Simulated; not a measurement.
# GaSb under biaxial strain, [001] free, part 2 of 3

How do the gap, the valleys and the masses of GaSb change in a film strained to its substrate, grown along [001]? The cell was relaxed beforehand at this level; its volume lies 0.7 % over that of the starting entry.

DFT r2SCAN, spin-orbit coupling, plane waves, PAW; PAW set soft_1.

So far, gap on the ground-state mesh (eV): step 2 (tight relaxation) 0.202; step 4 (band edges, strain +0 %) 0.202; step 6 (band edges, strain -0.5 %) 0.225; step 8 (band edges, strain +0.5 %) 0.138.

The database entry behind the starting cell differs from later determinations by our own check (about 0.4 % long), so it need not match the best structure at ambient conditions.

## 10. Band edges, strain -1 %

Contents of input.yaml:

```yaml
crystal:
  lattice:
    - [0.0, 3.0358305729, 3.0924466884]
    - [3.0358305729, 0.0, 3.0924466884]
    - [3.0358305729, 3.0358305729, 0.0]
  atoms:
    - { symbol: Ga, position: [0.0, 0.0, 0.0] }
    - { symbol: Sb, position: [0.75, 0.75, 0.75] }
kpoints:
  mp_grid: { grid: [8, 8, 8] }
hamiltonian:
  xc: r2scan
  pseudopotentials: { kind: paw_fr, paw: { folder: soft_1 } }
scf:
  occupations: { method: gaussian, width: 0.01 }
  n_extra_bands: 16
output:
  eigenvalues: true
  eigenstates:
    kpoints:
      - [0.0, 0.0, 0.0]
      - [0.0, 0.00386534, 0.00386534]
      - [0.00386534, 0.0, 0.00386534]
      - [0.003937425, 0.003937425, 0.0]
      - [0.002733208, 0.002733208, 0.005466416]
      - [-0.002733208, 0.002733208, 0.0]
      - [0.00278418, 0.005517388, 0.002733208]
      - [-0.00278418, -5.0972e-05, 0.002733208]
      [... 151 more points cut here ...]
magnetization:
  noncollinear: true
  spin_orbit: true
checkpoint:
  read: start.run
  write: ck
  compress: false
  write_wavefunctions: false
  write_every: 100000
```

Started as:

```
$ dft run input.yaml --threads 4 --pin off --max-ram 9216MiB --backend cpu --events-out ev --progress --plain --runs-dir out
```

Numbers of over 12 decimals in the logs are rounded to 6 here.

The log of the run:

```text
[...]
Crystal: 2 atoms, lattice volume = 57.002 Å³
Basis set: ecut = 500 eV, 1443 PW (Γ), exchange–correlation on 128×128×128 points (64 copies of the dense FFT grid, shifted against one another)
Bands: 44, of which v1, the nominal top of the filled ones, is band 28 counted from 1 (27 counted from 0)
Symmetry: 8 space group operations + 8 with time reversal
[...]
k-point 0: bands = [... 24 lower, 7.8767, 7.8767, 7.9521, 7.9521, 8.1992, 8.1992, 10.5437, 10.5437, ... 12 higher]
  k-point 1: bands = [... 24 lower, 7.1948, 7.2023, 7.6383, 7.6393, 9.0559, 9.0604, 10.9621, 10.9700, ... 12 higher]
  k-point 2: bands = [... 24 lower, 6.7215, 6.7248, 7.1553, 7.1559, 8.8122, 8.8134, 11.5126, 11.5174, ... 12 higher]
  k-point 58: bands = [... 24 lower, 4.9238, 4.9238, 5.1771, 5.1771, 8.9242, 8.9242, 9.2614, 9.2614, ... 12 higher]
[key lines of the parts left out:]
SCF converged after 3 iterations
Magnetization: |M| = 0.0000 μB,  M = (+0.0000, +0.0000, +0.0000) μB
Free energy (F): -10276.651277 eV
Fermi energy:    8.075656 eV
```

It took 88 s on 4 threads of Intel Xeon at 2.50GHz (Skylake/Cascade Lake), shared host; peak memory 0.94 GiB; 5.1 min of CPU time.

Principal masses from central differences at 0.008 and 0.03 1/Å; none where several bands meet, where no mass tensor could be fitted or where the gap at the point is too small for a parabola; none for the valence maximum, since another band lies close below it and the curvature changes within a few kT or between the two step lengths. Band extrema:

```csv
band,point,k1,k2,k3,valleys in the zone,degeneracy,E - E_VBM (eV),direct gap there (eV),m1 (m_e),m2 (m_e),m3 (m_e),DOS mass of one valley (m_e),conductivity mass (m_e),non-parabolicity (1/eV)
conduction,Γ,0,0,0,1,2,0.2471,0.2471,0.0188,0.0188,0.023,0.0201,0.02,3.2
conduction,L,0,0.5,0,4,2,0.4484,1.726,0.0862,0.0905,1.68,0.236,0.129,0.51
valence,Γ,0,0,0,1,2,0,0.2471,-,-,-,-,-,-
```

The gap is 0.247 eV, +45 meV against the first member of the series.

## 11. Cell, strain +1 %

The cell differs from the one that the last finished run ended in (c 4.293 → 4.380 Å, α 60.3 → 59.7°, β 60.3 → 59.7°, γ 59.4 → 60.6°; other edges change by under 0.2 %).

input.yaml, the sections that differ from step 10:

```yaml
crystal:
  lattice:
    - [0.0, 3.0971604835, 3.040544368]
    - [3.0971604835, 0.0, 3.040544368]
    - [3.0971604835, 3.0971604835, 0.0]
  atoms:
    - { symbol: Ga, position: [0.0, 0.0, 0.0] }
    - { symbol: Sb, position: [0.75, 0.75, 0.75] }
scf:
  occupations: { method: gaussian, width: 0.02 }
output:
  forces: true
  stress: true
  eigenvalues: true
# kpoints, hamiltonian, magnetization: as in step 10
# checkpoint: removed
```

The log of the run:

```text
[...]
Crystal: 2 atoms, lattice volume = 58.332 Å³
Basis set: ecut = 500 eV, 1459 PW (Γ), exchange–correlation on 128×128×128 points (64 copies of the dense FFT grid, shifted against one another)
Bands: 36, of which v1, the nominal top of the filled ones, is band 28 counted from 1 (27 counted from 0)
Symmetry: 8 space group operations + 8 with time reversal
[...]
k-point 0: bands = [... 24 lower, 7.5708, 7.5708, 7.6481, 7.6481, 7.7219, 7.7219, 10.2481, 10.2481, ... 4 higher]
  k-point 1: bands = [... 24 lower, 6.9024, 6.9073, 7.3441, 7.3450, 8.6582, 8.6640, 10.6528, 10.6623, ... 4 higher]
  k-point 2: bands = [... 24 lower, 6.4466, 6.4487, 6.8760, 6.8765, 8.4466, 8.4484, 11.1968, 11.2014, ... 4 higher]
  k-point 58: bands = [... 24 lower, 4.5552, 4.5552, 4.8043, 4.8043, 8.4443, 8.4443, 8.8373, 8.8373, ... 4 higher]
[key lines of the parts left out:]
SCF converged after 7 iterations
Magnetization: |M| = 0.0000 μB,  M = (+0.0000, +0.0000, +0.0000) μB
Free energy (F): -10276.651435 eV
Fermi energy:    7.685012 eV
P = ⅓ Tr σ = -0.5920 GPa (-5.920 kbar)
```

The job ended after 33 s (4 threads; peak memory 0.9 GiB; 1.8 min of CPU time).

With a free strain of -0.85 %, built into this cell, the stress on the free axis is gone.

## 12. Band edges, strain +1 %

input.yaml, the sections that differ from step 11:

```yaml
scf:
  occupations: { method: gaussian, width: 0.01 }
  n_extra_bands: 16
output:
  eigenvalues: true
  eigenstates:
    kpoints:
      - [0.0, 0.0, 0.0]
      - [0.0, 0.003943427, 0.003943427]
      - [0.003943427, 0.0, 0.003943427]
      - [0.003871341, 0.003871341, 0.0]
      - [0.002788424, 0.002788424, 0.005576848]
      - [-0.002788424, 0.002788424, 0.0]
      - [0.002737452, 0.005525876, 0.002788424]
      - [-0.002737452, 5.0972e-05, 0.002788424]
      [... 151 more points cut here ...]
checkpoint:
  read: start.run
  write: ck
  compress: false
  write_wavefunctions: false
  write_every: 100000
# crystal, kpoints, hamiltonian, magnetization: as in step 11
```

The log of the run:

```text
[...]
Crystal: 2 atoms, lattice volume = 58.332 Å³
Basis set: ecut = 500 eV, 1459 PW (Γ), exchange–correlation on 128×128×128 points (64 copies of the dense FFT grid, shifted against one another)
Bands: 44, of which v1, the nominal top of the filled ones, is band 28 counted from 1 (27 counted from 0)
Symmetry: 8 space group operations + 8 with time reversal
[...]
k-point 0: bands = [... 24 lower, 7.5708, 7.5708, 7.6481, 7.6481, 7.7219, 7.7219, 10.2482, 10.2482, ... 12 higher]
  k-point 1: bands = [... 24 lower, 6.9024, 6.9073, 7.3441, 7.3450, 8.6583, 8.6640, 10.6528, 10.6623, ... 12 higher]
  k-point 2: bands = [... 24 lower, 6.4466, 6.4487, 6.8760, 6.8766, 8.4467, 8.4484, 11.1968, 11.2014, ... 12 higher]
  k-point 58: bands = [... 24 lower, 4.5552, 4.5552, 4.8043, 4.8043, 8.4443, 8.4443, 8.8373, 8.8373, ... 12 higher]
[key lines of the parts left out:]
SCF converged after 3 iterations
Magnetization: |M| = 0.0000 μB,  M = (+0.0000, +0.0000, +0.0000) μB
Free energy (F): -10276.651435 eV
Fermi energy:    7.685022 eV
```

The job ended after 97 s (4 threads; peak memory 0.94 GiB; 5.4 min of CPU time).

Principal masses from central differences at 0.008 and 0.03 1/Å; none where several bands meet, where no mass tensor could be fitted or where the gap at the point is too small for a parabola; none for the valence maximum, since another band lies close below it and the curvature changes within a few kT or between the two step lengths. Band extrema:

```csv
band,point,k1,k2,k3,valleys in the zone,degeneracy,E - E_VBM (eV),direct gap there (eV),m1 (m_e),m2 (m_e),m3 (m_e),DOS mass of one valley (m_e),conductivity mass (m_e),non-parabolicity (1/eV)
conduction,Γ,0,0,0,1,2,0.0738,0.0738,-,-,-,-,-,-
conduction,L,0,0.5,0,4,2,0.3964,1.637,0.0852,0.0886,1.67,0.233,0.127,0.53
valence,Γ,0,0,0,1,2,0,0.0738,-,-,-,-,-,-
```

The gap is 0.074 eV, -128 meV against the first member of the series.

## 13. Cell, strain -1.5 %

The cell differs from the one that the last finished run ended in (c 4.380 → 4.272 Å, α 59.7 → 60.5°, β 59.7 → 60.5°, γ 60.6 → 59.1°; other edges change by under 0.2 %).

input.yaml, the sections that differ from step 12:

```yaml
crystal:
  lattice:
    - [0.0, 3.0204980953, 3.1054222685]
    - [3.0204980953, 0.0, 3.1054222685]
    - [3.0204980953, 3.0204980953, 0.0]
  atoms:
    - { symbol: Ga, position: [0.0, 0.0, 0.0] }
    - { symbol: Sb, position: [0.75, 0.75, 0.75] }
scf:
  occupations: { method: gaussian, width: 0.02 }
output:
  forces: true
  stress: true
  eigenvalues: true
# kpoints, hamiltonian, magnetization: as in step 12
# checkpoint: removed
```

The log of the run:

```text
[...]
Crystal: 2 atoms, lattice volume = 56.664 Å³
Basis set: ecut = 500 eV, 1435 PW (Γ), exchange–correlation on 128×128×128 points (64 copies of the dense FFT grid, shifted against one another)
Bands: 36, of which v1, the nominal top of the filled ones, is band 28 counted from 1 (27 counted from 0)
Symmetry: 8 space group operations + 8 with time reversal
[...]
k-point 0: bands = [... 24 lower, 7.9412, 7.9412, 8.0527, 8.0527, 8.3203, 8.3203, 10.6192, 10.6192, ... 4 higher]
  k-point 1: bands = [... 24 lower, 7.2640, 7.2764, 7.7211, 7.7226, 9.1569, 9.1632, 11.0376, 11.0488, ... 4 higher]
  k-point 2: bands = [... 24 lower, 6.7830, 6.7885, 7.2386, 7.2395, 8.9036, 8.9051, 11.5930, 11.6003, ... 4 higher]
  k-point 58: bands = [... 24 lower, 5.0212, 5.0212, 5.2757, 5.2757, 9.0495, 9.0495, 9.3739, 9.3739, ... 4 higher]
[key lines of the parts left out:]
SCF converged after 7 iterations
Magnetization: |M| = 0.0000 μB,  M = (+0.0000, +0.0000, +0.0000) μB
Free energy (F): -10276.646961 eV
Fermi energy:    8.186463 eV
P = ⅓ Tr σ = 0.9674 GPa (9.674 kbar)
```

Elapsed: 42 s, on 4 threads; peak memory 0.9 GiB.

With a free strain of +1.27 %, built into this cell, the stress on the free axis is gone.

## 14. Band edges, strain -1.5 %

input.yaml, the sections that differ from step 13:

```yaml
scf:
  occupations: { method: gaussian, width: 0.01 }
  n_extra_bands: 16
output:
  eigenvalues: true
  eigenstates:
    kpoints:
      - [0.0, 0.0, 0.0]
      - [0.0, 0.003845818, 0.003845818]
      - [0.003845818, 0.0, 0.003845818]
      - [0.003953946, 0.003953946, 0.0]
      - [0.002719404, 0.002719404, 0.005438807]
      - [-0.002719404, 0.002719404, 0.0]
      - [0.002795862, 0.005515266, 0.002719404]
      - [-0.002795862, -7.6459e-05, 0.002719404]
      [... 151 more points cut here ...]
checkpoint:
  read: start.run
  write: ck
  compress: false
  write_wavefunctions: false
  write_every: 100000
# crystal, kpoints, hamiltonian, magnetization: as in step 13
```

The log of the run:

```text
[...]
Crystal: 2 atoms, lattice volume = 56.664 Å³
Basis set: ecut = 500 eV, 1435 PW (Γ), exchange–correlation on 128×128×128 points (64 copies of the dense FFT grid, shifted against one another)
Bands: 44, of which v1, the nominal top of the filled ones, is band 28 counted from 1 (27 counted from 0)
Symmetry: 8 space group operations + 8 with time reversal
[...]
k-point 0: bands = [... 24 lower, 7.9411, 7.9411, 8.0526, 8.0526, 8.3203, 8.3203, 10.6192, 10.6192, ... 12 higher]
  k-point 1: bands = [... 24 lower, 7.2640, 7.2764, 7.7211, 7.7226, 9.1569, 9.1632, 11.0376, 11.0488, ... 12 higher]
  k-point 2: bands = [... 24 lower, 6.7830, 6.7885, 7.2386, 7.2395, 8.9036, 8.9051, 11.5930, 11.6003, ... 12 higher]
  k-point 58: bands = [... 24 lower, 5.0212, 5.0212, 5.2757, 5.2757, 9.0496, 9.0496, 9.3739, 9.3739, ... 12 higher]
[key lines of the parts left out:]
SCF converged after 3 iterations
Magnetization: |M| = 0.0000 μB,  M = (+0.0000, +0.0000, +0.0000) μB
Free energy (F): -10276.646961 eV
Fermi energy:    8.186447 eV
```

Wall time 97 s (4 threads); peak memory 0.93 GiB; 5.4 min of CPU time.

Principal masses from central differences at 0.008 and 0.03 1/Å; none where several bands meet, where no mass tensor could be fitted or where the gap at the point is too small for a parabola; none for the valence maximum, since another band lies close below it and the curvature changes within a few kT or between the two step lengths. Band extrema:

```csv
band,point,k1,k2,k3,valleys in the zone,degeneracy,E - E_VBM (eV),direct gap there (eV),m1 (m_e),m2 (m_e),m3 (m_e),DOS mass of one valley (m_e),conductivity mass (m_e),non-parabolicity (1/eV)
conduction,Γ,0,0,0,1,2,0.2676,0.2676,0.0204,0.0204,0.0267,0.0223,0.0221,2.9
conduction,L,0,0.5,0,4,2,0.4342,1.726,0.0853,0.0921,1.66,0.236,0.129,0.51
valence,Γ,0,0,0,1,2,0,0.2676,-,-,-,-,-,-
```

The gap is 0.268 eV, +66 meV against the first member of the series.

## 15. Cell, strain +1.5 %

The cell differs from the one that the last finished run ended in (a 4.332 → 4.342 Å, b 4.332 → 4.342 Å, c 4.272 → 4.402 Å, α 60.5 → 59.5°, β 60.5 → 59.5°, γ 59.1 → 60.9°).

input.yaml, the sections that differ from step 14:

```yaml
crystal:
  lattice:
    - [0.0, 3.1124929611, 3.0275687879]
    - [3.1124929611, 0.0, 3.0275687879]
    - [3.1124929611, 3.1124929611, 0.0]
  atoms:
    - { symbol: Ga, position: [0.0, 0.0, 0.0] }
    - { symbol: Sb, position: [0.75, 0.75, 0.75] }
scf:
  occupations: { method: gaussian, width: 0.02 }
output:
  forces: true
  stress: true
  eigenvalues: true
# kpoints, hamiltonian, magnetization: as in step 14
# checkpoint: removed
```

The log of the run:

```text
[...]
Crystal: 2 atoms, lattice volume = 58.660 Å³
Basis set: ecut = 500 eV, 1455 PW (Γ), exchange–correlation on 128×128×144 points (64 copies of the dense FFT grid, shifted against one another)
Bands: 36, of which v1, the nominal top of the filled ones, is band 28 counted from 1 (27 counted from 0)
Symmetry: 8 space group operations + 8 with time reversal
[...]
k-point 0: bands = [... 24 lower, 7.4805, 7.4805, 7.5964, 7.5964, 7.6046, 7.6046, 10.1748, 10.1748, ... 4 higher]
  k-point 1: bands = [... 24 lower, 6.8270, 6.8334, 7.2788, 7.2799, 8.5604, 8.5695, 10.5705, 10.5846, ... 4 higher]
  k-point 2: bands = [... 24 lower, 6.3724, 6.3751, 6.8181, 6.8188, 8.3557, 8.3586, 11.1192, 11.1261, ... 4 higher]
  k-point 58: bands = [... 24 lower, 4.4682, 4.4682, 4.7163, 4.7163, 8.3297, 8.3297, 8.7378, 8.7378, ... 4 higher]
[key lines of the parts left out:]
SCF converged after 7 iterations
Magnetization: |M| = 0.0000 μB,  M = (+0.0000, +0.0000, +0.0000) μB
Free energy (F): -10276.647531 eV
Fermi energy:    7.600517 eV
P = ⅓ Tr σ = -0.8430 GPa (-8.430 kbar)
```

Elapsed: 38 s, on 4 threads; peak memory 0.93 GiB; 2 min of CPU time.

With a free strain of -1.27 %, built into this cell, the stress on the free axis is gone.

## 16. Cell, strain -2 %

The cell differs from the one that the last finished run ended in (a 4.342 → 4.331 Å, b 4.342 → 4.331 Å, c 4.402 → 4.250 Å, α 59.5 → 60.6°, β 59.5 → 60.6°, γ 60.9 → 58.8°).

input.yaml, the sections that differ from step 15:

```yaml
crystal:
  lattice:
    - [0.0, 3.0051656176, 3.1183978486]
    - [3.0051656176, 0.0, 3.1183978486]
    - [3.0051656176, 3.0051656176, 0.0]
  atoms:
    - { symbol: Ga, position: [0.0, 0.0, 0.0] }
    - { symbol: Sb, position: [0.75, 0.75, 0.75] }
# kpoints, hamiltonian, scf, output, magnetization: as in step 15
```

The log of the run:

```text
[...]
Crystal: 2 atoms, lattice volume = 56.325 Å³
Basis set: ecut = 500 eV, 1435 PW (Γ), exchange–correlation on 128×128×128 points (64 copies of the dense FFT grid, shifted against one another)
Bands: 36, of which v1, the nominal top of the filled ones, is band 28 counted from 1 (27 counted from 0)
Symmetry: 8 space group operations + 8 with time reversal
[...]
k-point 0: bands = [... 24 lower, 8.0092, 8.0092, 8.1553, 8.1553, 8.4419, 8.4419, 10.6960, 10.6960, ... 4 higher]
  k-point 1: bands = [... 24 lower, 7.3322, 7.3501, 7.8078, 7.8100, 9.2589, 9.2667, 11.1142, 11.1283, ... 4 higher]
  k-point 2: bands = [... 24 lower, 6.8421, 6.8499, 7.3273, 7.3285, 8.9949, 8.9967, 11.6746, 11.6844, ... 4 higher]
  k-point 58: bands = [... 24 lower, 5.1209, 5.1209, 5.3764, 5.3764, 9.1770, 9.1770, 9.4892, 9.4892, ... 4 higher]
[key lines of the parts left out:]
SCF converged after 7 iterations
Magnetization: |M| = 0.0000 μB,  M = (+0.0000, +0.0000, +0.0000) μB
Free energy (F): -10276.640806 eV
Fermi energy:    8.298591 eV
P = ⅓ Tr σ = 1.3127 GPa (13.127 kbar)
```

It took 34 s on 4 threads; peak memory 0.89 GiB; 1.9 min of CPU time.

With a free strain of +1.69 %, built into this cell, the stress on the free axis is gone.

## 17. Band edges, strain -2 %

input.yaml, the sections that differ from step 16:

```yaml
scf:
  occupations: { method: gaussian, width: 0.01 }
  n_extra_bands: 16
output:
  eigenvalues: true
  eigenstates:
    kpoints:
      - [0.0, 0.0, 0.0]
      - [0.0, 0.003826296, 0.003826296]
      - [0.003826296, 0.0, 0.003826296]
      - [0.003970467, 0.003970467, 0.0]
      - [0.0027056, 0.0027056, 0.005411199]
      - [-0.0027056, 0.0027056, 0.0]
      - [0.002807544, 0.005513144, 0.0027056]
      - [-0.002807544, -0.000101945, 0.0027056]
      [... 151 more points cut here ...]
checkpoint:
  read: start.run
  write: ck
  compress: false
  write_wavefunctions: false
  write_every: 100000
# crystal, kpoints, hamiltonian, magnetization: as in step 16
```

The log of the run:

```text
[...]
Crystal: 2 atoms, lattice volume = 56.325 Å³
Basis set: ecut = 500 eV, 1435 PW (Γ), exchange–correlation on 128×128×128 points (64 copies of the dense FFT grid, shifted against one another)
Bands: 44, of which v1, the nominal top of the filled ones, is band 28 counted from 1 (27 counted from 0)
Symmetry: 8 space group operations + 8 with time reversal
[...]
k-point 0: bands = [... 24 lower, 8.0092, 8.0092, 8.1553, 8.1553, 8.4419, 8.4419, 10.6960, 10.6960, ... 12 higher]
  k-point 1: bands = [... 24 lower, 7.3322, 7.3501, 7.8078, 7.8100, 9.2589, 9.2667, 11.1142, 11.1284, ... 12 higher]
  k-point 2: bands = [... 24 lower, 6.8421, 6.8499, 7.3273, 7.3285, 8.9950, 8.9967, 11.6746, 11.6844, ... 12 higher]
  k-point 58: bands = [... 24 lower, 5.1209, 5.1209, 5.3764, 5.3764, 9.1771, 9.1771, 9.4892, 9.4892, ... 12 higher]
[key lines of the parts left out:]
SCF converged after 3 iterations
Magnetization: |M| = 0.0000 μB,  M = (+0.0000, +0.0000, +0.0000) μB
Free energy (F): -10276.640806 eV
Fermi energy:    8.298598 eV
```

Run time: 90 s. Hardware: 4 threads; peak memory 0.93 GiB.

Principal masses from central differences at 0.008 and 0.03 1/Å; none where several bands meet, where no mass tensor could be fitted or where the gap at the point is too small for a parabola; none for the valence maximum, since another band lies close below it and the curvature changes within a few kT or between the two step lengths. Band extrema:

```csv
band,point,k1,k2,k3,valleys in the zone,degeneracy,E - E_VBM (eV),direct gap there (eV),m1 (m_e),m2 (m_e),m3 (m_e),DOS mass of one valley (m_e),conductivity mass (m_e),non-parabolicity (1/eV)
conduction,Γ,0,0,0,1,2,0.2866,0.2866,0.0218,0.0218,0.0302,0.0243,0.024,2.7
conduction,L,0,0.5,0,4,2,0.4165,1.718,0.0844,0.0938,1.65,0.235,0.13,0.51
valence,Γ,0,0,0,1,2,0,0.2866,-,-,-,-,-,-
```

The gap is 0.287 eV, +85 meV against the first member of the series.

(Part 2 of 3 ends here.)

[Launcher and loader lines and one remark on files are left out of these logs.]

[Logs are printed without paths, hosts, clocks, repeated set-up lines and the standing remarks that a program may print on its own settings, such as how far it seeks lower states.]

[Hosts, paths, dates, database ids (printed as entryN), source tags and the programs' standing remarks are cut or masked in the printed files.]
